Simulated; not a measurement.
**Collinear magnetic orders of Eu in Fm-3m, not its usual structure**

Does Eu in Fm-3m, not its usual structure prefer parallel or opposed moments?

Program: an electronic-structure code. Level of theory: r²SCAN with U = 3 eV on Eu f; plane-wave spin-polarised DFT, collinear, default PAW files, self-consistent single point. Results are calculated unless marked as measured.

This is not the structure that Eu takes at ambient pressure and room temperature (bcc); it is a model or a phase of other conditions.

## 1. Starting point

Symmetry: Fm-3m, No. 225, cubic system. Conventional cell: a = 5.579 Å, b = 5.579 Å, c = 5.579 Å, α = 90.00°, β = 90.00°, γ = 90.00°. Nearest to Eu lie 12 Eu at 3.94 Å.

## 2. Order 1, typed as ferro +

A self-consistent run from these starting moments shows which magnetic state they lead to.

All moments start parallel, the simplest order.

input.yaml

```yaml
crystal:
  lattice:
    - [0.0, 2.7893026914, 2.7893026914]
    - [2.7893026914, 0.0, 2.7893026914]
    - [2.7893026914, 2.7893026914, 0.0]
  atoms:
    - { symbol: Eu, position: [0.0, 0.0, 0.0], spin: 7.0 }
magnetization:
  spin_polarized: true
kpoints:
  mp_grid: { grid: [10, 10, 10] }
hamiltonian:
  xc: r2scan
  hubbard: { sites: [{ species: Eu, l: f, u_eff: 3.0 }] }
scf:
  occupations: { method: fermi_dirac, width: 0.05 }
checkpoint:
  write: ground.run
  compress: false
  write_wavefunctions: false
  write_every: 100000
output:
  write_density: true
  write_potential: true
  elf: true
  volumetric_format: npy
```

Launch:

```
$ dft run input.yaml --threads 2 --pin off --max-ram 5120MiB --backend cpu --events-out ev --progress --plain --runs-dir out
```

Numbers of over 12 decimals in the logs are rounded to 6 here.

The program printed:

```text
Eu: projections on atomic orbitals take those of the free atom [Kr 4d10] 4f7 5s2 5p6 5d0 6s2, of charge +0.00 (hamiltonian.pseudopotentials.projection_atoms); the dataset's partial waves leave at most 1.0e-3 of an orbital's norm unspanned inside its sphere
Engine: dft, aarch64-unknown-linux-gnu
Pseudopotentials: kind: paw
Pseudopotential: Eu, paw, valence charge 17, recommended cutoff 500 eV (meta_gga), Eu.paw
Functional definition: r2SCAN
  parameter k0 = 0.174
  parameter k1 = 0.065
  parameter a1 = 4.9479
  exchange = r2scan_x(k0 = k0, k1 = k1, a1 = a1)
  correlation = r2scan_c
Crystal: 1 atoms, lattice volume = 43.403 Å³
Basis set: ecut = 500 eV, 1067 PW (Γ), exchange–correlation on 120×120×120 points (64 copies of the dense FFT grid, shifted against one another)
Bands: 16, of which v1, the nominal top of the filled ones, is band 9 counted from 1 (8 counted from 0)
Symmetry: 48 space group operations
Space group: Fm-3m (ITA 225), of the structure as read, at distance tolerance 3.5e-5 Å
Magnetic group: BNS 225.116 (UNI 1618), of the structure as read, at distance tolerance 3.5e-5 Å
k-points: 47 of 1000
Non-local potential: Eu, projectors of the file, l = 0: 3, l = 1: 2, l = 2: 2, l = 3: 3
PAW form: soft (Blöchl's): semilocal exchange-correlation on the pseudo side does not see the compensation charge
PAW frozen core: Eu, regenerated for the run's functional (the file was generated under x = pbe(κ = 0.804, μ = 0.219515), c = pbe(β = 0.066725))
PAW one-centre angular grid: Eu, 2702 points (default); XC on 160 Gauss nodes
Initial density: superposition of atomic densities (chi_scale 0.1, normalization cell)
Starting moments: Σ|m| = 7 μB on 1 of 1 site
Initial wavefunctions: pseudopotential atomic-orbital guess
Functional: x = r2scan, c = r2scan; τ floored in thin density (d = 2e-4 eV/Å³)
SCF iter   1: F=—  HF=-8776.379672 eV  |F-HF|=—  |Δ(HF+E_count)|=         —  Δρ=3.12e-1 (↑3.12e-1 ↓2.37e-1)  dr2=2.48e0  dr2_τ=2.64e-1  dr2_m=2.99e1  M=8.226 μB ∫|m|=8.226 μB  β_m=1.00  ethr=3.10e-3  ⟨swp⟩=5.1  Hψ=6630  notcnv=0
preconditioner: auto → Kerker (q_TF=auto, 2.334 Å⁻¹)  [metal: Δε(μ)=0.053 eV  Ē_g=9.841 eV  σ=0.050 eV  W_gap=0.26  n_scr=14 (ndim 8)  ℏωp=19.5 eV  f_vac=0.000  D(μ)=1.13/eV (n_scr^D=8)]
spin=Collinear: Kerker preconditioning applied to the charge; magnetization (m = ρ↑ − ρ↓) channel mixes plain (no charge-response kernel on spin).
SCF iter   2: F=—  HF=-8768.476602 eV  |F-HF|=—  |Δ(HF+E_count)|=    7.90e0  Δρ=6.13e-2 (↑6.13e-2 ↓2.52e-2)  dr2=5.94e-1  dr2_τ=6.04e-2  dr2_m=7.03e-1  M=8.203 μB ∫|m|=8.203 μB  β_m=1.00  ethr=3.10e-3  ⟨swp⟩=3.0  Hψ=4509  notcnv=0  defer=72  κ⁻¹=1.0e0(r=1)
SCF iter   3: F=—  HF=-8771.688493 eV  |F-HF|=—  |Δ(HF+E_count)|=    3.21e0  Δρ=1.02e-2 (↑1.02e-2 ↓3.34e-3)  dr2=5.98e-2  dr2_τ=1.56e-3  dr2_m=8.58e-3  M=8.193 μB ∫|m|=8.193 μB  β_m=1.00  ethr=3.10e-3  ⟨swp⟩=3.5  Hψ=4377  notcnv=0  defer=66  κ⁻¹=7.9e-3(r=2)
SCF iter   4: F=—  HF=-8775.538010 eV  |F-HF|=—  |Δ(HF+E_count)|=    3.85e0  Δρ=5.36e-3 (↑4.41e-3 ↓5.36e-3)  dr2=2.87e-2  dr2_τ=3.28e-3  dr2_m=5.77e-3  M=8.219 μB ∫|m|=8.219 μB  β_m=1.00  ethr=3.52e-4  ⟨swp⟩=3.8  Hψ=4264  notcnv=0  defer=71  κ⁻¹=3.7e-4(r=3)
SCF iter   5: F=—  HF=-8777.997250 eV  |F-HF|=—  |Δ(HF+E_count)|=    2.46e0  Δρ=1.38e-2 (↑1.38e-2 ↓2.66e-3)  dr2=4.39e-2  dr2_τ=3.23e-3  dr2_m=2.20e-2  M=8.205 μB ∫|m|=8.205 μB  β_m=1.20  ethr=1.69e-4  ⟨swp⟩=4.0  Hψ=4176  notcnv=0  defer=107
Mixer restart at iter 5: flushing history
spin-set hold released at iteration 5 (site moments contracting): the magnetisation degrees of freedom join the quasi-Newton model from the next iteration; the mixer history was flushed
SCF iter   6: F=—  HF=-8779.105346 eV  |F-HF|=—  |Δ(HF+E_count)|=    1.11e0  Δρ=4.28e-3 (↑1.45e-3 ↓4.28e-3)  dr2=3.16e-3  dr2_τ=3.01e-3  dr2_m=1.68e-3  M=8.240 μB ∫|m|=8.240 μB  β_m=1.20  ethr=1.69e-4  ⟨swp⟩=3.2  Hψ=3750  notcnv=0  defer=117  κ⁻¹=1.0e0(r=1)
SCF iter   7: F=—  HF=-8779.504883 eV  |F-HF|=—  |Δ(HF+E_count)|=   4.00e-1  Δρ=2.74e-3 (↑2.74e-3 ↓1.55e-3)  dr2=1.55e-3  dr2_τ=4.94e-4  dr2_m=8.69e-4  M=8.240 μB ∫|m|=8.240 μB  β_m=1.20  ethr=1.86e-5  ⟨swp⟩=3.1  Hψ=3084  notcnv=0  defer=117  κ⁻¹=7.4e-2(r=2)
SCF iter   8: F=—  HF=-8779.875220 eV  |F-HF|=—  |Δ(HF+E_count)|=   3.70e-1  Δρ=2.05e-3 (↑2.05e-3 ↓1.09e-3)  dr2=7.93e-4  dr2_τ=2.04e-4  dr2_m=6.34e-4  M=8.231 μB ∫|m|=8.231 μB  β_m=1.20  ethr=9.12e-6  ⟨swp⟩=3.0  Hψ=3408  notcnv=0  defer=117  κ⁻¹=2.8e-3(r=3)
SCF iter   9: F=—  HF=-8780.047278 eV  |F-HF|=—  |Δ(HF+E_count)|=   1.72e-1  Δρ=4.73e-4 (↑3.25e-4 ↓4.73e-4)  dr2=1.28e-4  dr2_τ=4.17e-6  dr2_m=2.46e-5  M=8.200 μB ∫|m|=8.200 μB  β_m=1.20  ethr=4.66e-6  ⟨swp⟩=3.9  Hψ=4382  notcnv=0  defer=122  κ⁻¹=4.3e-4(r=4)
SCF iter  10: F=—  HF=-8780.053112 eV  |F-HF|=—  |Δ(HF+E_count)|=   5.83e-3  Δρ=3.99e-4 (↑1.76e-4 ↓3.99e-4)  dr2=7.68e-5  dr2_τ=9.07e-6  dr2_m=1.47e-5  M=8.196 μB ∫|m|=8.196 μB  β_m=1.20  ethr=7.54e-7  ⟨swp⟩=2.1  Hψ=2373  notcnv=0  defer=122  κ⁻¹=2.8e-4(r=5)
SCF iter  11: F=—  HF=-8780.060314 eV  |F-HF|=—  |Δ(HF+E_count)|=   7.20e-3  Δρ=2.32e-4 (↑1.28e-4 ↓2.32e-4)  dr2=3.90e-5  dr2_τ=1.14e-6  dr2_m=2.65e-6  M=8.195 μB ∫|m|=8.195 μB  β_m=1.20  ethr=4.52e-7  ⟨swp⟩=3.0  Hψ=2922  notcnv=0  defer=122  κ⁻¹=2.0e-4(r=6)
SCF iter  12: F=—  HF=-8780.061367 eV  |F-HF|=—  |Δ(HF+E_count)|=   1.05e-3  Δρ=7.38e-5 (↑5.98e-5 ↓7.38e-5)  dr2=2.00e-6  dr2_τ=2.75e-7  dr2_m=1.11e-6  M=8.194 μB ∫|m|=8.194 μB  β_m=1.20  ethr=2.29e-7  ⟨swp⟩=3.2  Hψ=2971  notcnv=0  defer=122  κ⁻¹=8.1e-6(r=7)
SCF iter  13: F=—  HF=-8780.061491 eV  |F-HF|=—  |Δ(HF+E_count)|=   1.24e-4  Δρ=4.66e-5 (↑2.72e-5 ↓4.66e-5)  dr2=7.84e-7  dr2_τ=2.62e-8  dr2_m=2.84e-7  M=8.198 μB ∫|m|=8.198 μB  β_m=1.20  ethr=1.18e-8  ⟨swp⟩=3.0  Hψ=2422  notcnv=0  defer=122  κ⁻¹=4.3e-6(r=8)
SCF iter  14: F=—  HF=-8780.061491 eV  |F-HF|=—  |Δ(HF+E_count)|=   3.13e-7  Δρ=1.91e-5 (↑1.91e-5 ↓1.09e-5)  dr2=2.54e-7  dr2_τ=5.93e-9  dr2_m=2.39e-8  M=8.202 μB ∫|m|=8.202 μB  β_m=1.20  ethr=4.61e-9  ⟨swp⟩=2.5  Hψ=2306  notcnv=0  defer=122  κ⁻¹=4.8e-6(r=8)
SCF iter  15: F=—  HF=-8780.061491 eV  |F-HF|=—  |Δ(HF+E_count)|=   5.43e-7  Δρ=1.38e-5 (↑8.14e-6 ↓1.38e-5)  dr2=1.64e-7  dr2_τ=1.04e-9  dr2_m=1.10e-8  M=8.202 μB ∫|m|=8.202 μB  β_m=1.20  ethr=5.88e-10  ⟨swp⟩=7.2  Hψ=7058  notcnv=0  κ⁻¹=1.2e-5(r=8)
SCF iter  16: F=—  HF=-8780.061495 eV  |F-HF|=—  |Δ(HF+E_count)|=   3.66e-6  Δρ=5.32e-6 (↑5.32e-6 ↓4.34e-6)  dr2=3.99e-8  dr2_τ=5.83e-10  dr2_m=1.67e-9  M=8.202 μB ∫|m|=8.202 μB  β_m=1.20  ethr=5.88e-10  ⟨swp⟩=1.9  Hψ=5499  notcnv=0  κ⁻¹=2.2e-6(r=8)
SCF iter  17: F=—  HF=-8780.061495 eV  |F-HF|=—  |Δ(HF+E_count)|=   2.67e-7  Δρ=3.44e-6 (↑2.65e-6 ↓3.44e-6)  dr2=9.87e-9  dr2_τ=8.88e-10  dr2_m=1.12e-9  M=8.202 μB ∫|m|=8.202 μB  β_m=1.20  ethr=2.34e-10  ⟨swp⟩=4.0  Hψ=5472  notcnv=0  κ⁻¹=6.3e-5(r=8)
SCF iter  18: F=-8780.061495 eV  HF=-8780.061495 eV  |F-HF|=6.04e-9  |Δ(HF+E_count)|=   4.86e-7  Δρ=1.91e-6 (↑8.95e-7 ↓1.91e-6)  dr2=4.87e-9  dr2_τ=3.15e-11  dr2_m=2.24e-10  M=8.202 μB ∫|m|=8.202 μB  ethr=5.81e-11  ⟨swp⟩=3.7  Hψ=4842  notcnv=0
SCF 1 converged in 18 iterations: F = -8780.061495 eV  dr2 = 4.87e-9
  greatest PAW one-centre occupation: 0.998 electrons in one spin orbital (limit 2), on the Eu atom at site 0 (counted from 0), in its partial waves of l = 0
this state was not tested for a lower state beside it, because the mixer in use, unlike msr1, does not test its closes by its own steps (another_mixer; see scf.mixing.algorithm and scf.lower_state_search)
SCF converged after 18 iterations
Magnetization: 8.2019 μB (12.6009 up, 4.3991 down)
Absolute magnetization: 8.2019 μB (∫|ρ↑−ρ↓|, with the PAW one-centre terms)
Spin contamination: 0.0071 ħ² per cell (⟨S²⟩ above its minimum at these occupations)
Per-site moments (μB) at R_I (Å): [(7.583453, 1.627176)]
Free energy (F): -8780.061495 eV
Harris-Foulkes:  -8780.061495 eV  (|F-HF|=6.04e-9)
Internal energy: -8780.050949 eV  (E = F + TS)
E sigma→0 (E₀):  -8780.056222 eV
Entropy (-TS):   -0.010547 eV (-10.547 meV/atom)
Fermi energy:    8.796080 eV
--- Per-component energies (eV) ---
  E_band       = -62.637088
  E_kinetic    = 349.156827
  E_local      = -2192.695176  (includes V_loc(G=0)·N_el)
  E_nonlocal   = 479.314573
  E_hartree    = 874.026273
  E_xc         = -168.835275
  E_vxc        = -223.006077  (∫ρ·V_xc dr)
  E_hubbard    = 0.072146  (on-site DFT+U / exact-exchange correction)
  E_vhub       = -10.285624  (the Hubbard potential's part of the band-sum identity)
  E_paw        = -6411.275888  (= ΣΔE_a)
  E_vpaw       = -226.526227  (= ΣTr[D̂ρ^β])
  E_aug_tail   = 0.000000  (compensation charges beyond the density's cutoff)
  E_vtau       = 13.350538  (kinetic-family band-sum trace: ∫τ·v_τ [+ j·A + Jᵃ·Aᵃ] dr)
  E_ewald      = -1710.095172
  E_core_change = 0.280744  (= ΣΔE_core)
  E_smearing   = -0.010547  (= −TS)
  E_closure    = 0.000000  (closes the sum)
  Σ components = -8780.061495   (vs F -8780.061495, Δ=0.00e0)
--- Band table (eV; the first three rows and the last of 94) ---
  k-point 0 ↑: bands = [... 5 lower, 7.0869, 7.1932, 7.1932, 7.1932, 7.3251, 7.3251, 7.3251, 10.7348, ... 3 higher]
  k-point 1 ↑: bands = [... 5 lower, 7.0936, 7.1859, 7.2023, 7.2023, 7.3067, 7.3067, 7.3256, 10.4574, ... 3 higher]
  k-point 2 ↑: bands = [... 5 lower, 7.1115, 7.1703, 7.2235, 7.2235, 7.2684, 7.2684, 7.3269, 9.8624, ... 3 higher]
  k-point 46 ↓: bands = [... 5 lower, 10.5275, 11.2662, 12.9722, 16.1136, 16.2315, 16.4127, 16.6466, 16.7555, ... 3 higher]
Occupation matrices written to <dir>
```

Run time: 9.3 s. Hardware: 2 threads of Arm Neoverse V2, shared host; peak memory 0.5 GiB; 17 s of CPU time.

Site moment by atom:

```csv
atom,site moment (μB)
Eu1,7.58
```

The run ends ferromagnetic, with moments up to 7.58 μB.

Spin density in the ac plane of the conventional cell at fractional y = 0.000, with atoms of Eu within 0.2 Å of it.

Values in e/Å³, 14 rows by 15 columns, each cell a mean:
```
 9  3  0  0  0  0  0  0  0  0  0  0  0  1  7
 1  1  0  0  0  0  0  0  0  0  0  0  0  0  1
 0  0  0  0  0  0  0  0  0  0  0  0  0  0  0
 0  0  0  0  0  0  0  0  0  0  0  0  0  0  0
 0  0  0  0  0  0  0  0  0  0  0  0  0  0  0
 0  0  0  0  0  0  1  4  3  1  0  0  0  0  0
 0  0  0  0  0  0  5 14  9  2  0  0  0  0  0
 0  0  0  0  0  0  3 10  6  1  0  0  0  0  0
 0  0  0  0  0  0  1  1  1  0  0  0  0  0  0
 0  0  0  0  0  0  0  0  0  0  0  0  0  0  0
 0  0  0  0  0  0  0  0  0  0  0  0  0  0  0
 0  0  0  0  0  0  0  0  0  0  0  0  0  0  0
 4  1  0  0  0  0  0  0  0  0  0  0  0  1  3
13  4  0  0  0  0  0  0  0  0  0  0  0  2  9
```
Columns run along a (5.6 Å), rows up along c (5.6 Å), edges of the conventional cell, whose origin can differ from the input's. Atoms in or near the plane, at fractional coordinates: Eu at (0.00, 0.00), Eu at (0.50, 0.50).

Valence density in the ac plane of the conventional cell at fractional y = 0.000, with atoms of Eu within 0.2 Å of it. It is the smooth field of the valence electrons, not physical close to the nuclei.

Ten steps, logarithmic in the rise over the least value, from '_' (0 e/Å³) to '@' (13 e/Å³), each cell a mean:
```
@@##++::______________..--**@@
##++--..________________::==**
--::..____________________::--
____________......____________
__________::==++==--..________
________..==##%%##++::________
________::++%%@@@@##--..______
________::++%%@@%%**--________
________..--++##**==::________
__________..::----::__________
....________________________..
++--::__________________..--==
%%**==..________________--++##
@@%%++::______________..==##@@
```
Columns run along a (5.6 Å), rows up along c (5.6 Å), edges of the conventional cell, whose origin can differ from the input's. Atoms in or near the plane, at fractional coordinates: Eu at (0.00, 0.00), Eu at (0.50, 0.50).

ELF in the ac plane of the conventional cell at fractional y = 0.000, with atoms of Eu within 0.2 Å of it. It is the smooth field of the valence electrons, not physical close to the nuclei.

Values, 14 rows by 15 columns, each cell a mean:
```
0.40 0.72 0.66 0.25 0.12 0.36 0.60 0.67 0.65 0.49 0.20 0.14 0.49 0.74 0.52
0.75 0.71 0.46 0.15 0.15 0.36 0.47 0.48 0.48 0.42 0.24 0.12 0.31 0.62 0.74
0.45 0.34 0.16 0.11 0.19 0.23 0.19 0.16 0.17 0.21 0.21 0.14 0.13 0.27 0.42
0.12 0.11 0.14 0.17 0.14 0.11 0.15 0.20 0.18 0.13 0.12 0.16 0.15 0.12 0.12
0.28 0.30 0.30 0.17 0.11 0.28 0.53 0.63 0.59 0.40 0.17 0.13 0.24 0.30 0.28
0.59 0.54 0.36 0.13 0.21 0.59 0.75 0.68 0.72 0.70 0.38 0.12 0.24 0.48 0.58
0.70 0.61 0.34 0.11 0.31 0.70 0.64 0.18 0.41 0.74 0.51 0.14 0.20 0.51 0.67
0.67 0.59 0.34 0.12 0.28 0.67 0.69 0.37 0.56 0.75 0.47 0.12 0.21 0.51 0.65
0.48 0.46 0.34 0.15 0.17 0.48 0.71 0.74 0.74 0.61 0.28 0.11 0.25 0.44 0.48
0.16 0.19 0.22 0.18 0.12 0.18 0.35 0.45 0.41 0.25 0.12 0.15 0.22 0.21 0.17
0.20 0.16 0.12 0.14 0.17 0.14 0.12 0.12 0.11 0.12 0.16 0.16 0.12 0.12 0.18
0.63 0.51 0.28 0.12 0.18 0.29 0.30 0.28 0.29 0.31 0.25 0.12 0.17 0.41 0.60
0.67 0.74 0.57 0.20 0.14 0.37 0.54 0.59 0.58 0.47 0.22 0.12 0.39 0.71 0.73
0.19 0.65 0.69 0.29 0.12 0.36 0.61 0.70 0.67 0.49 0.19 0.15 0.53 0.75 0.39
```
Columns run along a (5.6 Å), rows up along c (5.6 Å), edges of the conventional cell, whose origin can differ from the input's. Atoms in or near the plane, at fractional coordinates: Eu at (0.00, 0.00), Eu at (0.50, 0.50).

(Part 1 of 2 ends here.)

[Logs and program files are shortened in this print: banners, set-up blocks, solver, clock and traceback lines can be left out without a mark of their own.]

[Logs are printed without paths, hosts, clocks, repeated set-up lines and the standing remarks that a program may print on its own settings, such as how far it seeks lower states.]

[Hosts, paths, dates, database ids (printed as entryN), source tags and the programs' standing remarks are cut or masked in the printed files.]

[Where a cell is said to come from a database of computed structures, the database is the Materials Project.]
